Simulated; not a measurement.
# SnS (Pnma): converging the G0W0 gap, part 2 of 2

Wanted: a G0W0 gap for SnS (Pnma) that is converged in bands and cutoff, or an estimate of the limit.

G0W0 on PBE, plane waves, PAW. Known limits of the many-body steps: not at the basis limit; no spin-orbit coupling; coarse k mesh.

So far. Step 4 (1061 empty bands, screening to 180 eV): Against the run with 2×4×4 mesh, 493 empty bands, screening to 108 eV, the gap moves by +0.09 eV.

### 5. Changing the frequency model: 2×4×4 mesh, 1061 empty bands, screening to 180 eV, plasmon pole

A plasmon pole stands in for the full frequency dependence of the screening; this run shows what that costs in accuracy.

The input, input.yaml:

```yaml
crystal:
  lattice:
    - [11.2, 0.0, 0.0]
    - [0.0, 3.987, 0.0]
    - [0.0, 0.0, 4.334]
  atoms:
    - { symbol: Sn, position: [0.1194, 0.25, 0.1198] }
    - { symbol: Sn, position: [0.3806, 0.75, 0.6198] }
    - { symbol: Sn, position: [0.6194, 0.25, 0.3802] }
    - { symbol: Sn, position: [0.8806, 0.75, 0.8802] }
    - { symbol: S, position: [0.8508, 0.25, 0.4793] }
    - { symbol: S, position: [0.6492, 0.75, 0.9793] }
    - { symbol: S, position: [0.3508, 0.25, 0.0207] }
    - { symbol: S, position: [0.1492, 0.75, 0.5207] }
kpoints:
  mp_grid: { grid: [2, 4, 4] }
hamiltonian:
  xc: pbe
scf:
  occupations: { method: fixed }
gw:
  n_empty_bands: 1061
  ecut_chi: 180.0
  qp_bands: [v2, c2]
  qp_kpoints: band_edges
  screening: { model: godby_needs }
```

Started as:

```
> dft run input.yaml --threads 2 --pin off --max-ram 92160MiB --backend cuda --events-out ev --progress --plain --runs-dir out --devices 1 --max-vram 13GiB  # rebuilt from the run's record
```

Numbers of over 12 decimals in the logs are rounded to 6 here.

Output:

```text
GPUs: using 1 of 1 available (devices: 1).
[...]
GPU FFT provider: cuFFT
GPU libraries: cuBLAS 13.8.2, cuFFT 12.4.0, cuSOLVER 12.3.4
Crystal: 8 atoms, lattice volume = 193.532 Å³
Basis set: ecut = 420 eV, 3783 PW (Γ)
Bands: 48, of which v1, the nominal top of the filled ones, is band 40 counted from 1 (39 counted from 0)
Symmetry: 8 space group operations
[...]
k-points: 18 of 32
[...]
1    42      9.7823    -8.7101    -3.6665   -12.3099  0.7945     9.7156     9.7156  root
[...]
15    39      7.1934   -15.4274     0.9873   -13.9044  0.7774     6.6562     6.6577  root
    15    40      7.1934   -15.4274     0.9873   -13.9044  0.7774     6.6562     6.6577  root
    15    41      9.9287    -9.4222    -3.6742   -13.0351  0.7898     9.8674     9.8674  root
    15    42      9.9287    -9.4222    -3.6742   -13.0351  0.7898     9.8674     9.8674  root
[key lines of the parts left out:]
SCF converged after 6 iterations
Free energy (F): -27708.694846 eV
Fermi energy:    8.232163 eV
```

It took 2.1 min on 1 × NVIDIA H100 80GB HBM3 (shared by 6 runs) with 2 threads of AMD EPYC 7R13 (Zen 3), shared host; peak memory 6.2 GiB; 3.6 min of CPU time.

Numbers from this step:

```yaml
bands_summed: 1101
plasmon_pole_fit_frequency: 23.87 eV
rpa_eps_infinity_on_this_mesh_eigenvalues: 12.51, 13.14, 17.36
plane_waves_in_the_screening_matrix: 1065
g0w0_gap_on_the_mesh: 1.328 eV
k_of_the_valence_top: -0.5, 0, -0.5
k_of_the_conduction_bottom: 0, 0, 0
starting_gap_on_the_mesh: 0.9894 eV
least_direct_g0w0_gap_on_the_computed_points: 1.754 eV
```

Against the run with 2×4×4 mesh, 1061 empty bands, screening to 180 eV, the gap moves by −0.04 eV.

### 6. Changing the files and raising the bands: 2×4×4 mesh, 1573 empty bands, screening to 234 eV, hard PAW files

Other atomic data (hard PAW) test the pseudisation: the cutoff goes from 420 to 640 eV and the valence electrons from 80 to 112, which opens shells that were frozen. Bands and screening cutoff change too, so the step is no clean test of the files.

Changes to input.yaml since step 5:

```diff
@@ -18,2 +18,3 @@
   xc: pbe
+  pseudopotentials: { kind: paw, source: dft }
 scf:
@@ -21,6 +22,6 @@
 gw:
-  n_empty_bands: 1061
-  ecut_chi: 180.0
+  n_empty_bands: 1573
+  ecut_chi: 234.0
   qp_bands: [v2, c2]
   qp_kpoints: band_edges
-  screening: { model: godby_needs }
+  screening: { model: contour_deformation }
```

Output:

```text
GPUs: using 1 of 1 available (devices: 1).
[...]
GPU FFT provider: cuFFT
GPU libraries: cuBLAS 13.8.2, cuFFT 12.4.0, cuSOLVER 12.3.4
Crystal: 8 atoms, lattice volume = 193.532 Å³
Basis set: ecut = 640 eV, 7095 PW (Γ)
Bands: 68, of which v1, the nominal top of the filled ones, is band 56 counted from 1 (55 counted from 0)
Symmetry: 8 space group operations
[...]
k-points: 18 of 32
[...]
1    58     10.9756    -8.7131    -3.7198   -12.3122  0.7726    10.8552    10.8549  root
[...]
15    55      8.3862   -15.4277     0.9381   -13.9050  0.7465     7.7941     7.8016  root
    15    56      8.3862   -15.4277     0.9381   -13.9050  0.7465     7.7941     7.8016  root
    15    57     11.1225    -9.4211    -3.7234   -13.0348  0.7654    11.0130    11.0127  root
    15    58     11.1225    -9.4211    -3.7234   -13.0348  0.7654    11.0130    11.0127  root
[key lines of the parts left out:]
SCF converged after 8 iterations
Free energy (F): -42512.755864 eV
Fermi energy:    9.425168 eV
```

The job ended after 4.4 min (1 × NVIDIA H100 80GB HBM3 (shared by 6 runs) with 2 threads; peak memory 12 GiB).

This step gave:

| Property | Result |
| --- | --- |
| bands summed | 1629 |
| RPA ε∞ on this mesh (eigenvalues) | 12.50, 13.14, 17.35 |
| plane waves in the screening matrix | 1557 |
| G0W0 gap on the mesh | 1.377 eV |
| k of the valence top | -0.5, 0, -0.5 |
| k of the conduction bottom | 0, 0, 0 |
| starting gap on the mesh | 0.9906 eV |
| least direct G0W0 gap on the computed points | 1.824 eV |

Against the run with 2×4×4 mesh, 1061 empty bands, screening to 180 eV, the gap moves by +0.008 eV.

### 7. The runs together

Times are wall times on 1 × NVIDIA H100 80GB HBM3 (shared by 6 runs) with 2 threads of AMD EPYC 7R13 (Zen 3), shared host, good to a factor of about two.

| mesh | files | frequency | bands summed | cutoff (eV) | start (eV) | G0W0 (eV) | time | host memory (GiB) |
| --- | --- | --- | --- | --- | --- | --- | --- | --- |
| 2×4×4 | default PAW | contour deformation | 214 | 54 | 0.989 | 1.163 | 20 s | 1.5 |
| 2×4×4 | default PAW | contour deformation | 533 | 108 | 0.989 | 1.282 | 40 s | 2.5 |
| 2×4×4 | default PAW | contour deformation | 1101 | 180 | 0.989 | 1.369 | 55 s | 5.4 |
| 2×4×4 | default PAW | plasmon pole | 1101 | 180 | 0.989 | 1.328 | 2.1 min | 6.2 |
| 2×4×4 | hard PAW | contour deformation | 1629 | 234 | 0.991 | 1.377 | 4.4 min | 12 |

The parts of the quasiparticle energy at the two band edges (eV; QP = start + Σx + Σc − Vxc):

```csv
run,edge,start,Σx,Σc,Vxc,Z,QP
214 bands,valence top,8.23,-16.10,0.83,-15.43,0.76,8.39
214 bands,conduction bottom,9.22,-8.23,-3.16,-11.73,0.78,9.56
533 bands,valence top,8.23,-16.10,0.42,-15.43,0.76,7.98
533 bands,conduction bottom,9.22,-8.23,-3.46,-11.73,0.78,9.26
1101 bands,valence top,8.23,-16.10,0.19,-15.43,0.76,7.76
1101 bands,conduction bottom,9.22,-8.23,-3.59,-11.73,0.78,9.12
```

### 8. Results

| Quantity | Value |
| --- | --- |
| 214 bands, 54 eV | 1.163 eV |
| 533 bands, 108 eV | 1.282 eV |
| 1101 bands, 180 eV | 1.369 eV |
| estimated limit in bands and cutoff | 1.45 eV |
| mesh and start | 2×4×4, PBE |

**Reading.** A line in one over the bands through the two highest rungs gives 1.45 eV, +0.08 eV from the top rung; the pair below gives 1.36 eV, so the estimate is still climbing. The rungs stand 0.29 eV (214 bands), 0.17 eV (533 bands) and 0.08 eV (1101 bands) from it. From 214 to 1101 bands the gap moves by +0.21 eV while the time grows 2.7-fold. Σc changes by −0.64 eV at the valence top and −0.43 eV at the conduction bottom, so the levels themselves move more than the gap between them. The plasmon-pole model gives −0.04 eV against contour deformation, 11 % of the correction, and saved no time in this program. With hard PAW files and 1629 bands the gap is 1.38 eV; the line for the default PAW files gives 1.40 eV at that count, a difference of −0.02 eV that holds the line's own error too. The cheapest rung within 0.1 eV of this estimate is that with 1101 bands (55 s). The 2×4×4 mesh misses a band edge: over a band path and its finer mesh (run apart) the PBE gap is 0.77 eV, so the G0W0 gap over the zone may lie about 0.22 eV below its value on the mesh. The 2×4×4 mesh is coarse for this cell (its supercell is 16 Å along the shortest edge). The RPA ε∞ on it, from the PBE start, is 12.51, 13.14 and 17.36; such meshes misread the long-range screening, most where the gap is narrow. The many-body steps are scalar-relativistic: spin-orbit coupling is not in them.

[Paths, hosts, dates, memory and timing lines, banners, echoed tables and standing remarks are left out of the program output.]

[Logs are printed without paths, hosts, clocks, repeated set-up lines and the standing remarks that a program may print on its own settings, such as how far it seeks lower states.]

[Runs of the session that timed out or met a known fault of the program may be left out.]

[Cells called generated may have been cut or substituted from an entry of the Crystallography Open Database or the Materials Project.]

[Hosts, paths, dates, database ids (printed as entryN), source tags and the programs' standing remarks are cut or masked in the printed files.]
